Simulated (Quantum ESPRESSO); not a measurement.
# BaO (Fm-3m): phonons by level of theory, part 4 of 6

How much do the vibrations of BaO (Fm-3m) move from one level of theory to another?

Quantum ESPRESSO 7.5; DFT LDA, scalar-relativistic, plane waves, PseudoDojo norm-conserving pseudopotentials.

So far, mean static dielectric tensor (ions relaxed, fixed cell): step 6 (zone-centre analysis) 73.6; step 11 (PBE PseudoDojo norm-conserving, cell volume +7.8 %) 91.2.

The database entry behind the starting cell differs from later determinations by our own check (about 0.7 % short), so it need not match the best structure at ambient conditions.

## 15. Hessian of the dispersion term, PBE+D3(BJ), GBRV ultrasoft

Level of this step: DFT PBE+D3(BJ), scalar-relativistic, plane waves, GBRV ultrasoft pseudopotentials (Quantum ESPRESSO).

The dispersion term is no part of the electronic response, so its second derivatives are made apart and read by ph.x.

d3hess.in

```
&input
   prefix = 'x'
   outdir = './tmp'
   step = 0.001
/
```

Run with:

```console
> d3hess.x -in d3hess.in > d3hess.out
```

The log of the run:

```text
[banner, memory and clock lines left out]
Program d3hess v.7.5

     ./tmp/x.save/

     IMPORTANT: XC functional enforced from input :
     Exchange-correlation= PBE
                           (   1   4   3   4   0   0   0)
     Any further DFT definition will be discarded
     Please, verify this is what you really want

     G-vector sticks info

     Check: negative core charge=   -0.000002

     negative rho (up, down):  8.586E-02 0.000E+00

     Differentiation step:           0.001000000000
     DFT-D3 version:    4
     DFT-D3 threebody: F
     Using a general (and memory consuming) algorithm for any q

 |G(force)| =   4.0403399464440902E-003  supercell gradient
 |G(force)| =   1.6319233382696292E-008  supercell gradient for atoms in the unit cell
 |G(force)| =   1.6319233382696292E-008  unit cell gradient

     Number of images for CN:    7   7   7

     Number of images for VdW:   16  16  16

     DFT-D3 dispersion forces in the unit cell:
     atom    1 type  1   force =     0.00000001   -0.00000001   -0.00000001
     atom    2 type  2   force =    -0.00000001    0.00000001    0.00000001

     Number of cells replicated along each semiaxis:   16  16  16

     Number of cells used for Hessian allocations:   16  16  16
     Number of cells in the supercell (Hessian):     35937
     Number of atoms in the supercell (Hessian):     71874
     Hessian allocation dimensions:   1293732

     Three body terms in DFT-D3 disabled for Hessian calculation
     Displacement step:    1   1  -1

 |G(force)| =   7.3549158197066681E-003  supercell gradient
 |G(force)| =   9.5848699984937290E-008  supercell gradient for atoms in the unit cell
 |G(force)| =   9.5848699984937290E-008  unit cell gradient
     Displacement step:    1   1   1

 |G(force)| =   7.3549494603449821E-003  supercell gradient
 |G(force)| =   1.1759861301724712E-007  supercell gradient for atoms in the unit cell
 |G(force)| =   1.1759861301724712E-007  unit cell gradient
 |H(unit cell)| =   2.0256797203988667E-007
     Displacement step:    1   2  -1

 |G(force)| =   7.3549494603450446E-003  supercell gradient
 |G(force)| =   1.1759861301753571E-007  supercell gradient for atoms in the unit cell
 |G(force)| =   1.1759861301753571E-007  unit cell gradient
     Displacement step:    1   2   1

 |G(force)| =   7.3549158197067019E-003  supercell gradient
 |G(force)| =   9.5848699984820915E-008  supercell gradient for atoms in the unit cell
 |G(force)| =   9.5848699984820915E-008  unit cell gradient
 |H(unit cell)| =   2.0256797203860151E-007
     Displacement step:    1   3  -1

 |G(force)| =   7.3549494603449474E-003  supercell gradient
 |G(force)| =   1.1759861301883575E-007  supercell gradient for atoms in the unit cell
 |G(force)| =   1.1759861301883575E-007  unit cell gradient
     Displacement step:    1   3   1

 |G(force)| =   7.3549158197066030E-003  supercell gradient
 |G(force)| =   9.5848699985145673E-008  supercell gradient for atoms in the unit cell
 |G(force)| =   9.5848699985145673E-008  unit cell gradient
 |H(unit cell)| =   2.0256797204036061E-007
     Displacement step:    2   1  -1

 |G(force)| =   4.0404692169506819E-003  supercell gradient
 |G(force)| =   1.1492838859849019E-007  supercell gradient for atoms in the unit cell
 |G(force)| =   1.1492838859849019E-007  unit cell gradient
     Displacement step:    2   1   1

 |G(force)| =   4.0404524224823537E-003  supercell gradient
 |G(force)| =   9.3178475565679894E-008  supercell gradient for atoms in the unit cell
 |G(force)| =   9.3178475565679894E-008  unit cell gradient
 |H(unit cell)| =   1.9722752320137683E-007
     Displacement step:    2   2  -1

 |G(force)| =   4.0404524224823442E-003  supercell gradient
 |G(force)| =   9.3178475566622629E-008  supercell gradient for atoms in the unit cell
 |G(force)| =   9.3178475566622629E-008  unit cell gradient
     Displacement step:    2   2   1

 |G(force)| =   4.0404692169507071E-003  supercell gradient
 |G(force)| =   1.1492838859788490E-007  supercell gradient for atoms in the unit cell
 |G(force)| =   1.1492838859788490E-007  unit cell gradient
 |H(unit cell)| =   1.9722752320243761E-007
     Displacement step:    2   3  -1

 |G(force)| =   4.0404524224824379E-003  supercell gradient
 |G(force)| =   9.3178475565524159E-008  supercell gradient for atoms in the unit cell
 |G(force)| =   9.3178475565524159E-008  unit cell gradient
     Displacement step:    2   3   1

 |G(force)| =   4.0404692169507712E-003  supercell gradient
 |G(force)| =   1.1492838859794332E-007  supercell gradient for atoms in the unit cell
 |G(force)| =   1.1492838859794332E-007  unit cell gradient
 |H(unit cell)| =   1.9722752320078984E-007

     Writing Hessian on file: ./tmp/x.hess

Note: The following floating-point exceptions are signalling: IEEE_UNDERFLOW_FLAG
```

Wall time 1.9 s (1 thread of Arm Neoverse V1, shared host).

## 16. Zone-centre response, PBE+D3(BJ), GBRV ultrasoft

It starts from a fresh copy of the ground state of step 14.

ph.in

```
phonons
&inputph
   prefix = 'x'
   outdir = './tmp'
   fildyn = 'g.dyn'
   tr2_ph = 1.0d-18
   epsil = .true.
/
0.000000000000 0.000000000000 0.000000000000
```

Run with:

```console
> OMP_NUM_THREADS=1 mpirun -n 4 ph.x -nk 4 -in ph.in > ph.out
```

The log of the run:

```text
[banners, grids, parts of the stress and lines that vanish by symmetry left out]
[banner, memory and clock lines left out]
Program PHONON v.7.5

[...]
Exchange-correlation= PBE
                           (   1   4   3   4   0   0   0)
[...]
kinetic-energy cut-off    =      45.0000  Ry
     charge density cut-off    =     270.0000  Ry
     convergence threshold     =      1.0E-18
[...]
Exchange-correlation= PBE
                           (   1   4   3   4   0   0   0)
[...]
q = (   0.0000000   0.0000000   0.0000000 )
     49 Sym.Ops. (with q -> -q+G )
     G cutoff =  751.8694  (  21595 G-vectors)     FFT grid: ( 40, 40, 40)
     G cutoff =  501.2463  (  11791 G-vectors)  smooth grid: ( 32, 32, 32)
     number of k points=    72
[...]
Mode symmetry, O_h (m-3m)  point group:
[...]
Dielectric constant
[...]
End of electric fields calculation
          Dielectric constant in cartesian axis
[...]
Ey  (        0.00000        2.75807       -0.00000 )
      Ez  (        0.00000       -0.00000        2.75807 )
           atom    2  O     Mean Z*:       -2.75979
      Ex  (       -2.75979        0.00000       -0.00000 )
      Ey  (       -0.00000       -2.75979        0.00000 )
      Ez  (       -0.00000        0.00000       -2.75979 )
          Effective charges Sum: Mean:       -0.00173
[...]
Effective charges (d Force / dE) in cartesian axis with asr applied:
           atom    1  Ba    Mean Z*:        2.75893
[...]
atom    2  O     Mean Z*:       -2.75893
[...]
q = (    0.000000000   0.000000000   0.000000000 )
[...]
freq (    1) =      -0.022881 [THz] =      -0.763215 [cm-1]
     freq (    2) =      -0.022881 [THz] =      -0.763215 [cm-1]
     freq (    3) =      -0.022881 [THz] =      -0.763215 [cm-1]
     freq (    4) =       3.054820 [THz] =     101.897826 [cm-1]
     freq (    5) =       3.054820 [THz] =     101.897826 [cm-1]
     freq (    6) =       3.054820 [THz] =     101.897826 [cm-1]
[...]
Mode symmetry, O_h (m-3m)  point group:
     freq (   1-   3) =         -0.8  [cm-1]   --> T_1u G_15  G_4- I
     freq (   4-   6) =        101.9  [cm-1]   --> T_1u G_15  G_4- I
```

Wall time 1.7 min (4 MPI ranks).

Read from the output:

| Property | Result |
| --- | --- |
| miss of the charge sum rule | 0.001720 e |
| largest acoustic frequency at the zone centre before the sum rule | -0.76 cm⁻¹ |
| highest optical zone-centre mode (no LO-TO term) | 101.9 cm⁻¹ |
| lowest optical zone-centre mode | 101.9 cm⁻¹ |
| mean high-frequency dielectric constant | 4.210 |
| largest Born charge in size (third of the trace) | 2.760 e |

Born charge (rows field, columns displacement), before the sum rule (e), principal values of the symmetric part by kind of site:

| atom | atoms with these values | low | middle | high | mean |
| --- | --- | --- | --- | --- | --- |
| Ba1 | 1 | 2.76 | 2.76 | 2.76 | 2.76 |
| O2 | 1 | -2.76 | -2.76 | -2.76 | -2.76 |

In full for O2:

```
-2.76  0.00  0.00
 0.00 -2.76  0.00
 0.00  0.00 -2.76
```

The acoustic modes at Γ come out as far as 0.8 cm⁻¹ from zero, where they should vanish, a small numerical error; the Born charges miss their sum rule by 0.0017 e, which is good.

## 17. Zone-centre analysis, PBE+D3(BJ), GBRV ultrasoft

dynmat.in

```
&input
   fildyn = 'g.dyn'
   asr = 'simple'
   fileig = 'dynmat.eig'
   lperm = .true.
/
```

Run with:

```console
> dynmat.x -in dynmat.in > dynmat.out
```

The log of the run:

```text
[banners, grids, parts of the stress and lines that vanish by symmetry left out]
[banner, memory and clock lines left out]
Program DYNMAT v.7.5

     Reading Dynamical Matrix from file g.dyn
     ...Force constants read
     ...epsilon and Z* read
     A direction for q was not specified:TO-LO splitting will be absent

     Polarizability (A^3 units)
     multiply by 0.483112 for Clausius-Mossotti correction
        10.907148    0.000000    0.000000
         0.000000   10.907148    0.000000
[...]
IR activities are in (D/A)^2/amu units

# mode   [cm-1]    [THz]      IR
    1      0.00    0.0000    0.0000
    2      0.00    0.0000    0.0000
    3      0.00    0.0000    0.0000
    4    101.87    3.0540   12.2551
    5    101.87    3.0540   12.2551
    6    101.87    3.0540   12.2551

Electronic dielectric permittivity tensor (relative, adimensional)
[...]
... with zone-center polar mode contributions
[...]
-0.000000   63.191862   -0.000000
         0.000000   -0.000000   63.191862
```

Wall time 0.45 s (1 thread).

This step gave:

| Item | Value |
| --- | --- |
| mean static dielectric constant | 63.19 |

Unit eigenvectors of the mass-weighted matrix after the sum rule; no LO-TO term. The modes at Γ (shares of kinetic energy by element, %):

```csv
mode,frequency (cm⁻¹),symmetry,Ba %,O %
1,0.0,acoustic,90,10
2,0.0,acoustic,90,10
3,0.0,acoustic,90,10
4,101.9,T1u,10,90
5,101.9,T1u,10,90
6,101.9,T1u,10,90
```

With PBE+D3(BJ) and GBRV ultrasoft the highest optical mode lies at 102 cm⁻¹, +4.1 % from the first level, in a cell 5.4 % larger.

## 18. Check by a frozen phonon, PBE+D3(BJ), GBRV ultrasoft

The atoms are moved along one mode, by 0.015 Å at most in any Cartesian component, and the restoring forces give its frequency without the response code: a check of the response kernel of this functional.

frozen.in

```
&control
   calculation = 'scf'
   prefix = 'x'
   outdir = './tmp'
   pseudo_dir = './pseudo'
   tprnfor = .true.
/
&system
   ibrav = 2
   celldm(1) = 10.48501839
   nat = 2
   ntyp = 2
   ecutwfc = 45.0
   ecutrho = 270.0
   occupations = 'fixed'
   nbnd = 10
   vdw_corr = 'grimme-d3'
   dftd3_version = 4
   dftd3_threebody = .false.
/
&electrons
   conv_thr = 1.0d-11
   mixing_beta = 0.7
   electron_maxstep = 100
/
ATOMIC_SPECIES
 Ba    137.3270  Ba.upf
 O      15.9990  O.upf
ATOMIC_POSITIONS crystal
 Ba    -0.000314932  -0.000314932   0.000314932
 O      0.502703466   0.502703466   0.497296534
K_POINTS automatic
 12 12 12 0 0 0
```

Run with:

```console
> OMP_NUM_THREADS=1 mpirun -n 4 pw.x -nk 4 -in frozen.in > frozen.out
```

The log of the run:

```text
[banners, grids, parts of the stress and lines that vanish by symmetry left out]
[banner, memory and clock lines left out]
Program PWSCF v.7.5

[...]
kinetic-energy cutoff     =      45.0000  Ry
     charge density cutoff     =     270.0000  Ry
     scf convergence threshold =      1.0E-11
[...]
Exchange-correlation= SLA  PW   PBE  PBE
                           (   1   4   3   4   0   0   0)
[...]
8 Sym. Ops. (no inversion) found
[...]
number of k points=   163
[...]
End of self-consistent calculation
[...]
highest occupied, lowest unoccupied level (ev):     8.6129   10.6718
!    total energy              =    -102.83318378 Ry
[...]
convergence has been achieved in  17 iterations
[...]
atom    1 type  1   force =     0.00000000    0.00000000    0.00035873
     atom    2 type  2   force =     0.00000000    0.00000000   -0.00035873
     Total force =     0.000507     Total SCF correction =     0.000000

     XML data file, charge density, pseudopotentials, collected wavefunctions
```

It took 15 s on 4 MPI ranks.

This step gave:

```
frequency from the forces      : 102.2 cm⁻¹
frequency from linear response : 101.9 cm⁻¹
```

The forces give 102.2 cm⁻¹ against 101.9 cm⁻¹ from linear response after the sum rule.

## 19. Relaxing the cell and atoms, Wu-Cohen GGA, GBRV ultrasoft

The potential files stay those of the level before; they were made for another functional, which input_dft overrides.

This step: DFT Wu-Cohen GGA, scalar-relativistic, plane waves, GBRV ultrasoft pseudopotentials (Quantum ESPRESSO 7.5).

relax.in

```
&control
   calculation = 'vc-relax'
   prefix = 'x'
   outdir = './tmp'
   pseudo_dir = './pseudo'
   tprnfor = .true.
   tstress = .true.
   forc_conv_thr = 2.0d-05
   etot_conv_thr = 1.0d-07
   nstep = 40
/
&system
   ibrav = 2
   celldm(1) = 10.30297571
   nat = 2
   ntyp = 2
   ecutwfc = 54
   ecutrho = 324.0
   input_dft = 'wc'
   occupations = 'fixed'
   nbnd = 10
/
&electrons
   conv_thr = 1.0d-11
   mixing_beta = 0.7
   electron_maxstep = 100
/
&ions
/
&cell
   press_conv_thr = 0.2
/
ATOMIC_SPECIES
 Ba    137.3270  Ba.upf
 O      15.9990  O.upf
ATOMIC_POSITIONS crystal
 Ba     0.000000000   0.000000000   0.000000000
 O      0.500000000   0.500000000   0.500000000
K_POINTS automatic
 10 10 10 0 0 0
```

Run with:

```console
> OMP_NUM_THREADS=1 mpirun -n 4 pw.x -nk 4 -in relax.in > relax.out
```

The log of the run:

```text
[banners, grids, parts of the stress and lines that vanish by symmetry left out]
[banner, memory and clock lines left out]
Program PWSCF v.7.5

[...]
Exchange-correlation= WC
                           (   1   4  11   4   0   0   0)
[...]
kinetic-energy cutoff     =      54.0000  Ry
     charge density cutoff     =     324.0000  Ry
     scf convergence threshold =      1.0E-11
[...]
energy convergence thresh.=      1.0E-07
     force convergence thresh. =      2.0E-05
     press convergence thresh. =      2.0E-01
     Exchange-correlation= WC
                           (   1   4  11   4   0   0   0)
[...]
48 Sym. Ops., with inversion, found
[...]
number of k points=    47
[...]
End of self-consistent calculation
[...]
highest occupied, lowest unoccupied level (ev):     9.1896   10.9246
!    total energy              =    -102.64719906 Ry
[...]
kinetic-energy cutoff     =      54.0000  Ry
     charge density cutoff     =     324.0000  Ry
     scf convergence threshold =      1.0E-13
[...]
press convergence thresh. =      2.0E-01
     Exchange-correlation= WC
                           (   1   4  11   4   0   0   0)
[...]
48 Sym. Ops., with inversion, found
[...]
number of k points=    47
[...]
c_bands:  1 eigenvalues not converged
[...]
End of self-consistent calculation
[...]
highest occupied, lowest unoccupied level (ev):     8.6961   10.5642
!    total energy              =    -102.64816527 Ry
[...]
convergence has been achieved in  15 iterations
[...]
atom    1 type  1   force =     0.00000000    0.00000000   -0.00000000
     atom    2 type  2   force =    -0.00000000   -0.00000000    0.00000000
     Total force =     0.000000     Total SCF correction =     0.000000
[...]
total   stress  (Ry/bohr**3)                   (kbar)     P=        0.05
[...]
XML data file, charge density, pseudopotentials, collected wavefunctions
```

Elapsed: 42 s, on 4 MPI ranks; 2.8 min of CPU time.

Relaxation path:

```
step  energy less that of the first step (eV)  largest force (eV/Å)  pressure (GPa)  volume (Å³)
   1                                   0.0000                0.0000            2.89        40.52
   2                                  -0.0084                0.0000            1.58        41.12
   3                                  -0.0121                0.0000            0.25        41.78
   4                                  -0.0122                0.0000            0.01        41.91
   5                                  -0.0122                0.0000            0.00        41.92
   6                                  -0.0131                0.0000            0.01        41.92
```

```
conventional cell, symmetrised  before  after  change
                         a (Å)   5.452  5.514  +1.1 %
                         b (Å)   5.452  5.514  +1.1 %
                         c (Å)   5.452  5.514  +1.1 %
              volume (Å³/atom)   20.26  20.96  +3.5 %
```

The relaxed structure:

```cif
data_structure
_symmetry_space_group_name_H-M 'P 1'
_symmetry_Int_Tables_number 1
_cell_length_a 3.8991
_cell_length_b 3.8991
_cell_length_c 3.8991
_cell_angle_alpha 60.000
_cell_angle_beta 60.000
_cell_angle_gamma 60.000
_cell_volume 41.92
loop_
_atom_site_label
_atom_site_type_symbol
_atom_site_fract_x
_atom_site_fract_y
_atom_site_fract_z
_atom_site_occupancy
Ba1 Ba 0.00000 0.00000 0.00000 1
O2 O 0.50000 0.50000 0.50000 1
```

This step gave:

```yaml
volume_per_atom: 20.96 Å³
pressure: 0.005 GPa
gap_on_the_k_mesh: 1.868 eV
```

The volume changes by +3.5 % from the cell with which this run began.

## 20. Self-consistent run for the response, Wu-Cohen GGA, GBRV ultrasoft

scf.in

```
&control
   calculation = 'scf'
   prefix = 'x'
   outdir = './tmp'
   pseudo_dir = './pseudo'
   tprnfor = .true.
   tstress = .true.
/
&system
   ibrav = 2
   celldm(1) = 10.42023536
   nat = 2
   ntyp = 2
   ecutwfc = 45.0
   ecutrho = 270.0
   input_dft = 'wc'
   occupations = 'fixed'
   nbnd = 10
/
&electrons
   conv_thr = 1.0d-12
   mixing_beta = 0.7
   electron_maxstep = 100
/
ATOMIC_SPECIES
 Ba    137.3270  Ba.upf
 O      15.9990  O.upf
ATOMIC_POSITIONS crystal
 Ba     0.000000000   0.000000000   0.000000000
 O      0.500000000   0.500000000   0.500000000
K_POINTS automatic
 12 12 12 0 0 0
```

Run with:

```console
> OMP_NUM_THREADS=1 mpirun -n 4 pw.x -nk 4 -in scf.in > scf.out
```

The log of the run:

```text
[banners, grids, parts of the stress and lines that vanish by symmetry left out]
[banner, memory and clock lines left out]
Program PWSCF v.7.5

[...]
Exchange-correlation= WC
                           (   1   4  11   4   0   0   0)
[...]
kinetic-energy cutoff     =      45.0000  Ry
     charge density cutoff     =     270.0000  Ry
     scf convergence threshold =      1.0E-12
[...]
Exchange-correlation= WC
                           (   1   4  11   4   0   0   0)
[...]
48 Sym. Ops., with inversion, found
[...]
number of k points=    72
[...]
End of self-consistent calculation
[...]
highest occupied, lowest unoccupied level (ev):     8.6963   10.5645
!    total energy              =    -102.64766735 Ry
[...]
convergence has been achieved in  18 iterations
[...]
atom    1 type  1   force =     0.00000000    0.00000000    0.00000000
     atom    2 type  2   force =     0.00000000    0.00000000   -0.00000000
     Total force =     0.000000     Total SCF correction =     0.000000
[...]
total   stress  (Ry/bohr**3)                   (kbar)     P=        0.43
[...]
XML data file, charge density, pseudopotentials, collected wavefunctions
```

Wall time 9.1 s (4 MPI ranks).

Numbers from this step:

* pressure: 0.04300 GPa

[end of part 4 of 6]

[Host names and launcher messages were left out of these logs when they were recorded.]

[Logs are printed without paths, hosts, clocks, repeated set-up lines and the standing remarks that a program may print on its own settings, such as how far it seeks lower states.]

[Hosts, paths, dates, database ids (printed as entryN), source tags and the programs' standing remarks are cut or masked in the printed files.]
